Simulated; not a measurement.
# Bi_Na (+2) in a 60-atom cell of Na3BrO (Pm-3m), part 2 of 2

One charge state (+2) of a substitutional impurity in Na3BrO (Pm-3m), run in a cell of 60 host atoms with 1 Na taken out and 1 Bi put in.

Plane-wave PAW DFT, PBEsol; relaxation and single points of a defect supercell at fixed charge in a uniform background.

So far: Set-up; Relaxing the atoms, PBEsol.

### Step 3. Levels and charges at this geometry

Level of this step: plane-wave PAW DFT, PBEsol; single point of a charged defect supercell on the structure relaxed with PBEsol.

Defect states can disperse in a cell of this size, so the energy is taken again at a 2×2×2 shifted mesh, on the relaxed structure. This run also reports how far each state near the gap is spread.

The sampling is now a 2×2×2 shifted mesh.

Contents of qp2.point/input.yaml:

```yaml
crystal:
  checkpoint: "../qp2.relax.run"
  host: checkpoint
total_charge: 2
basis:
  ecutwfc: 420
  xc_grid: 2
hamiltonian:
  xc: pbesol
kpoints:
  mp_grid: { grid: [2, 2, 2], shift: [0.5, 0.5, 0.5] }
scf:
  occupations: { method: fermi_dirac, width: 0.01 }
  max_iter: 100
output:
  forces: true
  eigenvalues: true
  charged_corrections:
    epsilon: 3.26
    static_epsilon: 9.4
    defect_position: [0.666667, 0.416667, 0.5]
  eigenstates: { localisation: true }
  populations: true
checkpoint:
  read: "../qp2.relax.run"
  write: "../qp2.point.run"
  compress: false
  write_wavefunctions: false
  write_every: 100000
```

Run with:

```
$ dft run input.yaml --threads 4 --pin off --max-ram 7536MiB --backend cpu --events-out ev --progress --plain --runs-dir out
```

Numbers of over 12 decimals in the logs are rounded to 6 here.

Output:

```text
[...]
crystal.checkpoint: the structure is that of <dir>, a `relax` run, at its step 7: its result, under pbesol at a charge of 2 e; 60 atoms read, 0 with a starting moment; crystal.structure_sha256 for this input is
[...]
Crystal: 60 atoms, lattice volume = 1124.429 Å³
Basis set: ecut = 420 eV, 22007 PW (Γ), exchange–correlation on 144×180×128 points (8 copies of the dense FFT grid, shifted against one another)
Bands: 302, of which v1, the nominal top of the filled ones, is band 242 counted from 1 (241 counted from 0)
Symmetry: 1 space group operations
[...]
k-points: 4 of 8 (time reversal used)
[...]
Stability of the state it starts from, as read at its close in the unpolarized treatment: not read negative (Ritz values of 1 − χ₀K, real part plus size of imaginary part, from 1.2 to 1.7, by its mixing steps under no symmetry)
[...]
iter 1 solved again at ethr=1.42e-7 eV; its pass at ethr=3.10e-3 eV (dr2=6.88e-4 eV) is discarded
[...]
SCF iter   7: F=-103525.149307 eV  HF=-103525.149307 eV  |F-HF|=2.46e-8  |Δ(HF+E_count)|=   2.51e-8  Δρ=1.60e-6  dr2=2.97e-8  ethr=2.07e-11  ⟨swp⟩=5.8  Hψ=3704  notcnv=0
SCF 1 converged in 7 iterations: F = -103525.149307 eV  dr2 = 2.97e-8
[...]
SCF converged after 7 iterations
Free energy (F): -103525.149307 eV
[...]
Internal energy: -103525.149307 eV  (E = F + TS)
E sigma→0 (E₀):  -103525.149307 eV
Fermi energy:    4.730349 eV
[...]
--- Forces (eV/Å), atoms counted from 1 ---
  atom   1  Na    -0.00134260     0.00026460     0.00049413
  atom   2  Na     0.00023688     0.00004892     0.00034967
  [... 12 atoms left out ...]
  atom  15  O     -0.00711648    -0.00611993     0.00302829
  [... 8 atoms left out ...]
  atom  24  Bi    -0.00069984    -0.00021645     0.00040886
  [... 1 atom left out ...]
  atom  26  Br     0.00629599    -0.00218673    -0.00412505
  atom  27  Br    -0.00394646    -0.00328016     0.00206887
  [... 2 atoms left out ...]
  atom  30  O      0.00356173     0.00454465    -0.00274154
  [... 1 atom left out ...]
  atom  32  Na    -0.00081160    -0.00045473    -0.00058494
  [... 14 atoms left out ...]
  atom  47  Na    -0.00063053     0.00030919    -0.00019301
  [... 3 atoms left out ...]
  atom  51  Na     0.00050069    -0.00072681    -0.00074278
  [... 3 atoms left out ...]
  atom  55  Br    -0.00542518     0.00287154     0.00411760
  [... 1 atom left out ...]
  atom  57  Br     0.00452337     0.00326945    -0.00194503
  [... 3 atoms left out ...]
  max |Σ_I F_I| component: 9.75e-5 eV/Å
--- Charged-cell corrections in eV (Makov–Payne, q = +2.000 e, ε = 3.260 of the electrons, 9.400 with the ions) ---
[...]
E_corr1          = +2.358782  (monopole, q²α_M/2εL)
  F Makov-Payne    = n/a  (the rows are of the electrons' constant alone; dft place-levels tells what screens the charge)
[...]
--- Band table (eV) ---
[...]
[... further k-points left out ...]
--- Löwdin populations: 60 sites ---
  site symbol       q [e]
     0     Na      8.3268
     1     Na      8.3277
  [... 12 atoms left out ...]
    14      O      7.0638
  [... 8 atoms left out ...]
    23     Bi     13.9665
  [... 1 atom left out ...]
    25     Br      7.4109
    26     Br      7.4114
  [... 2 atoms left out ...]
    29      O      7.0638
  [... 1 atom left out ...]
    31     Na      8.3270
  [... 14 atoms left out ...]
    46     Na      8.3271
  [... 3 atoms left out ...]
    50     Na      8.3257
  [... 3 atoms left out ...]
    54     Br      7.4106
  [... 1 atom left out ...]
    56     Br      7.4115
  [... 3 atoms left out ...]
  spilling = 0.004208 (of n_electrons = 484.000000)
```

Run time: 1.8 min. Hardware: 4 threads of Arm Neoverse V1, shared host; peak memory 5.4 GiB.

Under PBEsol at a 2×2×2 shifted mesh the largest force component on this structure is 0.01 eV/Å.

States next to the filling edge at the first k-point, on the run's own zero (eigenstates.tsv). The participation number counts the atoms that a state is spread over, of 60; bands count from 0.

```csv
spin,band,energy (eV),occupation,participation,largest share on,share
both,236,3.802,2.00,12.9,O43,0.13
both,237,3.827,2.00,9.7,O14,0.19
both,238,3.828,2.00,10.1,O29,0.17
both,239,3.833,2.00,8.0,O14,0.17
both,240,3.876,2.00,10.9,O14,0.14
both,241,3.892,2.00,9.7,O45,0.15
both,242,5.561,0.00,4.7,Bi24,0.43
both,243,5.621,0.00,4.5,Bi24,0.44
both,244,6.759,0.00,56.1,Bi24,0.03
both,245,7.223,0.00,51.8,Bi24,0.05
both,246,7.479,0.00,26.3,Bi24,0.12
```

Under PBEsol at the first k-point of a 2×2×2 shifted mesh, the highest filled state is spread over 10 of 60 atoms, and the lowest empty one, 1.67 eV above it, is spread over 5 of 60 atoms.

Löwdin populations of the atoms near the centre, and their excess over far atoms of the same element, which can also hold differences between inequivalent host sites (the log counts sites from 0):

```
atom  distance from the centre (Å)  electrons  excess
Bi24                          0.01     13.966       -
 O30                          2.23      7.064  -0.185
 O15                          2.23      7.064  -0.185
Br57                          3.03      7.411  -0.113
Br26                          3.03      7.411  -0.113
Br55                          3.03      7.411  -0.114
Br27                          3.04      7.411  -0.113
Na47                          3.38      8.327  -0.001
```

From the caveats of place-levels on the PBEsol run of this state at a 2×2×2 shifted mesh, each cut to its opening words:

- charge +2: it parts from the run at its places by a charge that spreads by about 2.9 Å along one vector (2.1 Å or more is wide), by its potential at epsilon 3.26, taken [...]
- charge +2: the far atoms show a dipole or second moment of the defect's charge, for which the correction takes or leaves out 0.084 eV: further moments aren't read, and [...]
- charge +2: its displacements don't fall off away from the defect: farther atoms stand 0.092 Å off the host's places

### Step 4. Summary of results

```yaml
charge: +2
total_moment: none, the run has no spin polarisation
energy_gained_in_the_first_finished_relaxation_of_this_state_as_set_up: 1.16 eV, from the randomly displaced start
largest_displacement_from_the_ideal_sites: 0.18 Å
neighbours_of_bi24: O 2.23, O 2.23, Br 3.03, Br 3.03, Br 3.03, Br 3.03 Å
move_of_bi24_off_its_site: 0.00 Å
highest_filled_state_at_the_first_k_point: spread over 10 of 60 atoms
lowest_empty_state_at_the_first_k_point: 1.67 eV above it, spread over 5 of 60 atoms
```

What this shows: At charge +2 the cell relaxes by 1.16 eV from its start (a figure that depends in part on that start) in its first finished relaxation; after the last one (PBEsol) atoms stand up to 0.18 Å from the ideal sites; at the first k-point the highest filled state is spread over 10 of 60 atoms and the lowest empty one lies 1.67 eV above it. place-levels (PBEsol) holds charge +2 at 0 μB, and puts (+2/+1) at 0.74 eV above the valence top, with a gap of 1.94 eV. The energy fell by 1.159 eV from the randomly displaced start; against the sites as typed, Br55 ends farthest off, by 0.18 Å, once the mean shift is taken out. Against a neutral run at the same places, place-levels reads the difference in charge as wide (2.91 Å where it is widest against the cell, wide from 2.11 Å); the carrier so read can be that of either run. What this leaves open: PBEsol makes the gap too small and tends to spread out bound carriers; spin–orbit coupling, which can matter with heavy atoms, is left out.

[Logs are printed without paths, hosts, clocks, repeated set-up lines and the standing remarks that a program may print on its own settings, such as how far it seeks lower states.]

[Hosts, paths, dates, database ids (printed as entryN), source tags and the programs' standing remarks are cut or masked in the printed files.]

[A defect's name tells the site on which it was built; relaxed atoms can leave that site.]

[For some hosts the program warned that the k-mesh of the response run may be too coarse for force constants and the static dielectric constant; such warnings are not shown here.]
